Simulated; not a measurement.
# Charge state 0 of V_Ca in CaO (Fm-3m), part 2 of 2

One charge state (0) of a vacancy in CaO (Fm-3m), run in a cell of 54 host atoms with 1 Ca taken out.

Plane-wave PAW DFT, r2SCAN; relaxation and single points of a defect supercell.

So far: The starting structure; Relaxing the atoms, r2SCAN.

## (2) Relaxing the atoms, r2SCAN (continued)

Level of this step: plane-wave PAW DFT, r2SCAN; relaxation of all atoms of a defect supercell; PAW set soft_1.

The steps of the relaxation:

```
step  energy less that of the first step (eV)  largest force component (eV/Å)
   1                                   0.0000                          1.3105
   2                                  -1.0658                          0.6323
   3                                  -1.2759                          0.0505
   4                                  -1.2773                          0.0063
```

The atoms that moved most (Å, from the sites as typed, ahead of the random displacement, the mean shift of all atoms taken out):

```
atom      dx      dy      dz  length
 O28   0.000  -0.001  -0.154   0.154
 O32   0.000  -0.154   0.000   0.154
 O34   0.153   0.000   0.000   0.153
 O44  -0.153  -0.001   0.000   0.153
 O50   0.000   0.000   0.153   0.153
 O46   0.001   0.152   0.000   0.152
 Ca9   0.039  -0.039   0.000   0.055
Ca47   0.000  -0.039   0.038   0.054
```

The largest force component ends at 0.0063 eV/Å, within the tolerance of 0.02 eV/Å. The energy fell by 1.28 eV, counted from the randomly displaced start.

Neighbours of the ideal centre at the end:

```
atom  distance (Å)
 O32         2.510
 O28         2.512
 O34         2.513
 O44         2.517
 O50         2.518
 O46         2.520
Ca33         3.280
Ca21         3.281
Ca35         3.282
Ca49         3.284
Ca37         3.285
Ca45         3.285
Ca47         3.287
Ca39         3.289
Ca13         3.290
Ca52         3.290
```

## (3) Single point on the relaxed structure

The relaxed structure is kept and the sampling changed to a 2×2×2 shifted mesh. This run also reports how far each state near the gap is spread, and the spin density at the nuclei.

The sampling is now a 2×2×2 shifted mesh.

Contents of q0_M2.point/input.yaml:

```yaml
crystal:
  checkpoint: "../q0_M2.relax.run"
  host: checkpoint
basis:
  ecutwfc: 500
  xc_grid: 2
hamiltonian:
  xc: r2scan
  pseudopotentials: { kind: paw, paw: { folder: soft_1 } }
kpoints:
  mp_grid: { grid: [2, 2, 2], shift: [0.5, 0.5, 0.5] }
magnetization:
  spin_polarized: true
  initial_magnetization: 2
  spin_locking: { lock_magnetization: hard }
scf:
  occupations: { method: fermi_dirac, width: 0.01 }
  max_iter: 60
output:
  forces: true
  eigenvalues: true
  charged_corrections:
    epsilon: 3.85
    static_epsilon: 16.67
    defect_position: [0.666667, 0.666667, 0.333333]
  eigenstates: { localisation: true }
  populations: true
  efg: {}
  band_densities: [{ bands: [v1, v1] }, { bands: [c1, c1] }]
  write_density: true
  write_potential: true
  volumetric_format: npy
  elf: true
checkpoint:
  read: "../q0_M2.relax.run"
  write: "../q0_M2.point.run"
  compress: false
  write_wavefunctions: false
  write_every: 100000
```

The run is started by

```sh
$ dft run input.yaml --threads 4 --pin off --max-ram 15073MiB --backend cpu --events-out ev --progress --plain --runs-dir out
```

Numbers of over 12 decimals in the logs are rounded to 6 here.

What it wrote:

```text
[...]
crystal.checkpoint: the structure is that of <dir>, a `relax` run, at its step 4: its result, under r2scan at a charge of 0 e; 53 atoms read, 0 with a starting moment; crystal.structure_sha256 for this input is
[...]
Crystal: 53 atoms, lattice volume = 711.349 Å³
Basis set: ecut = 500 eV, 18149 PW (Γ), exchange–correlation on 150×150×150 points (8 copies of the dense FFT grid, shifted against one another)
Bands: 265, of which v1, the nominal top of the filled ones, is band 211 counted from 1 (210 counted from 0)
Symmetry: 1 space group operations
[...]
k-points: 4 of 8 (time reversal used)
[...]
Stability of the state it starts from, as read at its close in the collinear treatment: not read, because the mixer in use, unlike msr1, does not test its closes by its own steps (another_mixer); its run was given moments
Starting moments: Σ|m| = 2 μB on 53 of 53 sites; this step starts from the density that it was given
[...]
SCF iter  12: F=-62808.970312 eV  HF=-62808.970312 eV  |F-HF|=3.99e-8  |Δ(HF+E_count)|=   1.81e-7  Δρ=2.05e-6 (↑1.76e-6 ↓2.05e-6)  dr2=7.28e-8  dr2_τ=1.18e-9  dr2_m=1.19e-9  M=2.000 μB ∫|m|=2.351 μB  ethr=2.37e-11  ⟨swp⟩=24.4  Hψ=17433  notcnv=0
SCF 1 converged in 12 iterations: F = -62808.970312 eV  dr2 = 7.28e-8
[...]
this state was not tested for a lower state beside it, because the mixer in use, unlike msr1, does not test its closes by its own steps (another_mixer; see scf.mixing.algorithm and scf.lower_state_search)
SCF converged after 12 iterations
Magnetization: 2.0000 μB (212.0000 up, 210.0000 down)
Absolute magnetization: 2.3554 μB (∫|ρ↑−ρ↓|, with the PAW one-centre terms)
[...]
Per-site moments (μB) at R_I (Å): [(0.00120325, 0.917400), (0.047267, 0.973900), (-0.00106777, 0.973874), [... 50 left out ...]
Free energy (F): -62808.970312 eV
[...]
Internal energy: -62808.969789 eV  (E = F + TS)
E sigma→0 (E₀):  -62808.970051 eV
Entropy (-TS):   -0.000523 eV (-0.010 meV/atom)
Fermi energy:    7.375734 (↑ 9.732719, ↓ 7.370424) eV
[...]
--- Forces (eV/Å), atoms counted from 1 ---
  atom   1  Ca    -0.01565291    -0.02065917     0.03103392
  atom   2  O     -0.01089760    -0.01042722     0.00993004
  [... 18 atoms left out ...]
  atom  21  Ca     0.06067946    -0.06006144    -0.00142807
  [... 6 atoms left out ...]
  atom  28  O     -0.01064865    -0.00793324     0.07346756
  [... 3 atoms left out ...]
  atom  32  O     -0.00960068     0.07131681    -0.00889345
  atom  33  Ca    -0.01304048    -0.05665766    -0.05653246
  atom  34  O     -0.06879032     0.01108439     0.00955058
  atom  35  Ca     0.06368742     0.00067128    -0.05852550
  [... 8 atoms left out ...]
  atom  44  O      0.06741916    -0.00860031    -0.01003533
  [... 1 atom left out ...]
  atom  46  O      0.00958559    -0.06792095     0.00882080
  [... 2 atoms left out ...]
  atom  49  Ca    -0.05635183    -0.05317494    -0.01258437
  atom  50  O      0.01024039     0.00928466    -0.06968760
  [... 3 atoms left out ...]
  max |Σ_I F_I| component: 3.17e-2 eV/Å
--- PAW observables at the nuclei: V_zz in 10²¹ V/m², potentials from the cell's mean, atoms counted from 1 ---
  [... 40 lines on atoms farther from the defect left out ...]
  atom  21  Ca V_zz =    +0.756405   η = 0.8675   by run symmetry: allowed
            electrostatic potential = -2217.085370 V   contact ρ = 41614.090093 e/Å³   contact ρ_s (e/Å³): all electrons -0.070011, valence -0.072840
  [... 12 lines on atoms farther from the defect left out ...]
  atom  28  O  V_zz =    +4.613091   η = 0.0335   by run symmetry: allowed
[...]
atom  32  O  V_zz =    +4.625763   η = 0.0333   by run symmetry: allowed
[...]
atom  33  Ca V_zz =    +0.740923   η = 0.8338   by run symmetry: allowed
[...]
atom  34  O  V_zz =    +4.693243   η = 0.0333   by run symmetry: allowed
[...]
atom  35  Ca V_zz =    +0.760760   η = 0.8531   by run symmetry: allowed
[...]
atom  44  O  V_zz =    +4.651366   η = 0.0328   by run symmetry: allowed
[...]
atom  46  O  V_zz =    +4.704512   η = 0.0332   by run symmetry: allowed
[...]
atom  49  Ca V_zz =    +0.739451   η = 0.8109   by run symmetry: allowed
[...]
atom  50  O  V_zz =    +4.715827   η = 0.0329   by run symmetry: allowed
[...]
--- Band table (eV; the first three rows and the last of 8) ---
[...]
[... further k-points left out ...]
--- Löwdin populations: 53 sites ---
  site symbol       q [e]    m [muB]
     0     Ca      8.3233    -0.0020
     1      O      7.3457     0.0498
  [... 18 atoms left out ...]
    20     Ca      8.3208    -0.0032
  [... 6 atoms left out ...]
    27      O      7.2561     0.2228
  [... 3 atoms left out ...]
    31      O      7.2559     0.2232
    32     Ca      8.3207    -0.0034
    33      O      7.2545     0.2255
    34     Ca      8.3208    -0.0032
  [... 8 atoms left out ...]
    43      O      7.2554     0.2240
  [... 1 atom left out ...]
    45      O      7.2543     0.2258
  [... 2 atoms left out ...]
    48     Ca      8.3207    -0.0034
    49      O      7.2541     0.2263
  [... 3 atoms left out ...]
  spilling = 0.018102 (of n_electrons = 422.000000)
--- Band densities, each state counted as filled ---
  window                                       electrons  max residual (eV)  cut levels
  bands: [v1, v1]                    1.000000 + 1.000000             2.1e-5           2
  bands: [c1, c1]                    1.000000 + 1.000000             2.5e-5           2
```

It took 3.7 min on 4 threads of Arm Neoverse V2, shared host; peak memory 5 GiB.

Under r2SCAN at a 2×2×2 shifted mesh the largest force component on this structure is 0.07 eV/Å.

From eigenstates.tsv, first k-point; energies on the run's zero. The participation number counts the atoms that a state is spread over, of 53; bands count from 0.

```
spin  band  energy (eV)  occupation  participation  largest share on  share
down   204        7.151        1.00           13.6               O32   0.13
down   205        7.151        1.00           13.5               O44   0.17
down   206        7.162        1.00           21.3               O42   0.06
down   207        7.309        1.00           27.6               O34   0.05
down   208        7.318        0.99           17.4               O50   0.12
down   209        7.318        0.99           17.3               O44   0.14
down   210        7.513        0.00           16.4               O46   0.12
down   211        7.513        0.00           16.4               O34   0.13
down   212       12.344        0.00           43.3              Ca25   0.04
down   213       12.385        0.00           43.4              Ca37   0.03
down   214       12.385        0.00           43.4              Ca25   0.03
  up   206        7.040        1.00           24.8               O18   0.07
  up   207        7.040        1.00           24.0               O42   0.07
  up   208        7.040        1.00           25.9               O38   0.06
  up   209        7.196        1.00           26.6               O16   0.05
  up   210        7.329        1.00           26.6               O51   0.05
  up   211        7.329        1.00           26.6               O51   0.05
  up   212       12.345        0.00           43.4              Ca25   0.04
  up   213       12.385        0.00           43.4              Ca37   0.03
  up   214       12.385        0.00           43.4              Ca25   0.03
  up   215       12.896        0.00           41.6              Ca19   0.04
  up   216       12.900        0.00           42.0               Ca7   0.04
```

Under r2SCAN at the first k-point of a 2×2×2 shifted mesh, the highest filled state is spin up, spread over 27 of 53 atoms, and the lowest empty one, 0.18 eV above it, is spin down, spread over 16 of 53 atoms.

Valence electrons by atom (Löwdin), nearest atoms first, with the excess over far atoms of the same element, which can also hold differences between inequivalent host sites (the log counts sites from 0):

```
atom  distance from the centre (Å)  electrons  excess
 O32                          2.51      7.256  -0.086
 O28                          2.51      7.256  -0.086
 O34                          2.51      7.255  -0.087
 O44                          2.52      7.255  -0.087
 O50                          2.52      7.254  -0.088
 O46                          2.52      7.254  -0.088
Ca33                          3.28      8.321  -0.006
Ca21                          3.28      8.321  -0.006
```

The largest moments in the atoms' spheres: O50 0.20, O46 0.20, O34 0.20, O44 0.20, O32 0.20, O28 0.20 μB.

Isotropic hyperfine couplings from the contact spin densities (Fermi contact term with core polarisation, no dipolar part), the largest:

```
atom  isotope  distance from the centre (Å)  contact spin density (e/Å³)  A (MHz)
 O50      17O                          2.52                        0.197     -8.9
 O46      17O                          2.52                        0.197     -8.8
 O34      17O                          2.51                        0.196     -8.8
 O44      17O                          2.52                        0.195     -8.8
 O32      17O                          2.51                        0.194     -8.7
 O28      17O                          2.51                        0.194     -8.7
  O6      17O                          7.08                        0.154     -6.9
 O42      17O                          5.28                       0.0419     -1.9
 O14      17O                          5.27                       0.0416     -1.9
 O10      17O                          5.28                       0.0415     -1.9
```

Spin density in the ac plane at fractional y = 0.667, through the centre, with atoms of Ca within 0.45 Å of it.

Values in units of 1e-3 e/Å³, 13 rows by 16 columns, each cell a mean:
```
-1.3 -0.7 -0.2 -0.1 -0.2 -0.4 -0.2 -0.1 -0.1 -0.3 -1.1 -1.1 -0.2 -0.2 -0.2 -0.4
-0.2 -0.2 -0.2 -0.1 -0.1 -0.2 -0.1 -0.1 -0.1 -0.1 -0.4 -0.4 -0.2 -0.1 -0.1 -0.2
-0.2 -0.1 -0.2 -0.2 -0.2 -0.2 -0.1 -0.1 -0.1 -0.2 -0.4 -0.3 -0.1 -0.1 -0.1 -0.1
-0.3 -0.1 -0.1 -0.2 -1.0 -1.0 -0.2 -0.2 -0.2 -0.4 -1.3 -0.7 -0.2 -0.1 -0.1 -0.3
-0.4 -0.2 -0.2 -0.2 -0.5 -1.3 -0.7 -0.5 -0.6 -0.5 -1.1 -1.1 -0.2 -0.2 -0.1 -0.3
-0.1 -0.1 -0.1 -0.1 -0.2 -0.4 -0.4 -0.5 -0.4 -0.4 -0.7 -0.6 -0.3 -0.2 -0.1 -0.1
-0.2 -0.1 -0.1 -0.1 -0.2 -0.5 -0.6 -0.5 -0.6 -0.5 -0.9 -0.7 -0.5 -0.5 -0.2 -0.2
-0.5 -0.2 -0.2 -0.2 -0.5 -0.5 -0.6 -0.4 -0.6 -0.7 -0.8 -0.8 -0.4 -0.6 -0.4 -0.5
-1.5 -0.7 -0.4 -0.4 -1.1 -1.5 -0.8 -0.8 -0.9 -0.8 -0.7 -0.7 -0.9 -0.9 -0.7 -1.1
-0.6 -0.5 -0.2 -0.2 -0.3 -0.6 -0.4 -0.5 -0.5 -0.6 -0.8 -0.7 -0.7 -0.5 -0.5 -0.6
-0.4 -0.1 -0.1 -0.1 -0.1 -0.2 -0.1 -0.3 -0.5 -0.4 -0.9 -0.7 -0.5 -0.6 -0.4 -0.6
-0.3 -0.1 -0.1 -0.1 -0.1 -0.1 -0.1 -0.1 -0.2 -0.4 -0.7 -0.7 -0.3 -0.5 -0.4 -0.4
-1.0 -0.3 -0.2 -0.1 -0.3 -0.4 -0.2 -0.2 -0.2 -0.4 -1.2 -0.8 -0.5 -0.6 -0.4 -1.0
```
Columns run along a (10.0 Å), rows up along c (10.0 Å). Atoms in or near the plane, at fractional coordinates: Ca at (0.00, 0.01), Ca at (0.00, 0.33), Ca at (0.00, 0.67), Ca at (0.33, 0.00), Ca at (0.34, 0.33), Ca at (0.34, 0.66), Ca at (0.67, 0.01), Ca at (0.67, 0.66).

Electrostatic potential energy in the ac plane at fractional y = 0.667, through the centre, with atoms of Ca within 0.45 Å of it. With pseudopotentials it is smooth inside the atoms' cores, unlike the true potential.

Ten even steps from '_' (-58 eV) to '@' (14 eV), each cell a mean:
```
__..++%%@@@@@@##--____--##@@@@@@%%++::__::**%%@@@@%%**::
++++**%%@@@@@@@@##++==++##%%@@@@@@%%**++++**%%@@@@@@%%##
%%%%%%%%@@@@@@@@@@%%%%%%%%@@@@@@@@@@@@%%%%%%%%@@@@@@@@@@
@@@@@@@@@@@@@@@@@@@@@@@@@@@@@@@@@@@@@@@@@@@@@@@@@@@@@@@@
@@@@@@@@@@@@@@%%@@@@@@@@@@@@@@@@%%%%@@@@@@@@@@@@@@%%%%%%
##%%@@@@@@@@%%######%%@@@@@@@@%%######%%@@@@@@@@%%##****
--**%%@@@@@@%%++::::++%%@@@@@@%%**--::++##@@@@@@%%##--..
__::**%%@@@@%%++..____++%%@@@@%%**..____==##@@@@@@##--__
__..++%%@@@@@@##==____::##%%@@@@%%==..__::**%%@@@@%%**::
====**%%@@@@@@@@##++--==##%%@@@@@@%%++--==**%%@@@@@@%%##
%%%%%%%%@@@@@@@@@@%%####%%@@@@@@@@@@%%%%##%%%%@@@@@@@@@@
@@@@@@@@@@@@@@@@@@@@@@@@@@@@@@@@@@@@@@@@@@@@@@@@@@@@@@@@
@@@@@@@@@@@@@@%%%%@@@@@@@@@@@@@@@@@@@@@@@@@@@@@@@@%%%%%%
%%%%@@@@@@@@%%##**##%%@@@@@@@@@@@@@@@@@@@@@@@@@@%%##****
--##%%@@@@@@%%++::::==##@@@@@@@@@@@@@@@@@@@@@@@@%%**--..
__--##%%@@@@%%++..____==%%@@@@@@@@@@@@@@@@@@@@@@@@##--__
__..++%%@@@@@@##==..__::##%%@@@@@@@@@@@@@@@@@@@@@@%%**::
====**%%@@@@@@@@%%**====##%%@@@@@@@@@@@@@@@@@@@@@@@@%%**
%%##%%%%@@@@@@@@@@%%%%%%%%%%@@@@@@@@@@@@@@@@@@@@@@@@@@%%
@@@@@@@@@@@@@@@@@@@@@@@@@@@@@@@@@@@@@@@@@@@@@@@@@@@@@@@@
@@@@@@@@@@@@@@%%%%@@@@@@@@@@@@@@%%%%%%@@@@@@@@@@@@%%%%%%
##%%@@@@@@@@%%##**##%%@@@@@@@@%%##****##@@@@@@@@%%##****
--**%%@@@@@@##==::::++%%@@@@@@%%**::..--##%%@@@@%%**--..
__::##%%@@@@%%++____..++%%@@@@%%**::____--##@@@@%%##--__
```
Columns run along a (10.0 Å; values clipped at the 3rd and 97th percentile), rows up along c (10.0 Å). Atoms in or near the plane, at fractional coordinates: Ca at (0.00, 0.01), Ca at (0.00, 0.33), Ca at (0.00, 0.67), Ca at (0.33, 0.00), Ca at (0.34, 0.33), Ca at (0.34, 0.66), Ca at (0.67, 0.01), Ca at (0.67, 0.66).

Valence density in the ac plane at fractional y = 0.667, through the centre, with atoms of Ca within 0.45 Å of it. It is the smooth field of the valence electrons, not physical close to the nuclei.

Ten even steps from '0' (0.0 e/Å³) to '9' (6.3 e/Å³), each cell a mean:
```
8620000048841000026851000015
2310000002320000001221000001
0000000000000000000000000000
0000000000000000000000000000
0000000000000000000000000000
0000000010000000011000000011
4100000255200000145300000146
9510000279720000169830000049
8730000048951000037961000015
3320000002431000002431000001
0000000000000000000000000000
0000000000000000000000000000
0000000000000000000000000000
0000000111000000000000000011
4100000255300000000000000146
9510000279830000000000000159
8620000037851000000000000026
3310000002331000000000000001
0000000000000000000000000000
0000000000000000000000000000
0000000000000000000000000000
0000000111000000121000000011
5100000355200000256410000147
9510000279720000159940000149
```
Columns run along a (10.0 Å), rows up along c (10.0 Å). Atoms in or near the plane, at fractional coordinates: Ca at (0.00, 0.01), Ca at (0.00, 0.33), Ca at (0.00, 0.67), Ca at (0.33, 0.00), Ca at (0.34, 0.33), Ca at (0.34, 0.66), Ca at (0.67, 0.01), Ca at (0.67, 0.66).

From the caveats of place-levels on the r2SCAN run of this state at a 2×2×2 shifted mesh, each cut to its opening words:

- charge 0 (2 μB): its alignment with the host at atomic sites is doubtful: the cell is too small to show whether the defect's potential has decayed: take a larger one
- charge 0 (2 μB): flagged: stability check not made

## (4) Results

```json
{
 "charge": "0",
 "total moment": "2.00 μB, locked in the input",
 "energy gained in the first finished relaxation of this state as set up": "1.28 eV, from the randomly displaced start",
 "largest displacement from the ideal sites": "0.15 Å",
 "atoms nearest to the centre": "O 2.51, O 2.51, O 2.51, O 2.52, O 2.52, O 2.52 Å",
 "highest filled state at the first k-point": "spin up, spread over 27 of 53 atoms",
 "lowest empty state at the first k-point": "0.18 eV above it, spin down, spread over 16 of 53 atoms",
 "largest moment in an atom's sphere": "0.20 μB on O50; 5 others come within a tenth of that"
}
```

In words: At charge 0 the cell relaxes by 1.28 eV from its start (a figure that depends in part on that start) in its first finished relaxation; after the last one (r2SCAN) atoms stand up to 0.15 Å from the ideal sites; at the first k-point the highest filled state is spread over 27 of 53 atoms and the lowest empty one lies 0.18 eV above it. place-levels (r2SCAN) holds charge 0 at 2 μB (lowest) and 0 μB (0.12 eV over the lowest), and puts (+1/0) at 0.00 eV (with band filling) and (0/−1) at 0.12 eV above the valence top, with a gap of 4.18 eV. The energy fell by 1.277 eV from the randomly displaced start; against the sites as typed, O28 ends farthest off, by 0.15 Å, once the mean shift is taken out. Under r2SCAN the spin or a carrier reads as spread out; as far as it is, those hyperfine couplings shrink as the cell grows and aren't those of a centre alone. What this leaves open: r2SCAN makes the gap too small and tends to spread out bound carriers.

[Logs are printed without paths, hosts, clocks, repeated set-up lines and the standing remarks that a program may print on its own settings, such as how far it seeks lower states.]

[Hosts, paths, dates, database ids (printed as entryN), source tags and the programs' standing remarks are cut or masked in the printed files.]

[A defect's name tells the site on which it was built; relaxed atoms can leave that site.]

[For some hosts the program warned that the k-mesh of the response run may be too coarse for force constants and the static dielectric constant; such warnings are not shown here.]
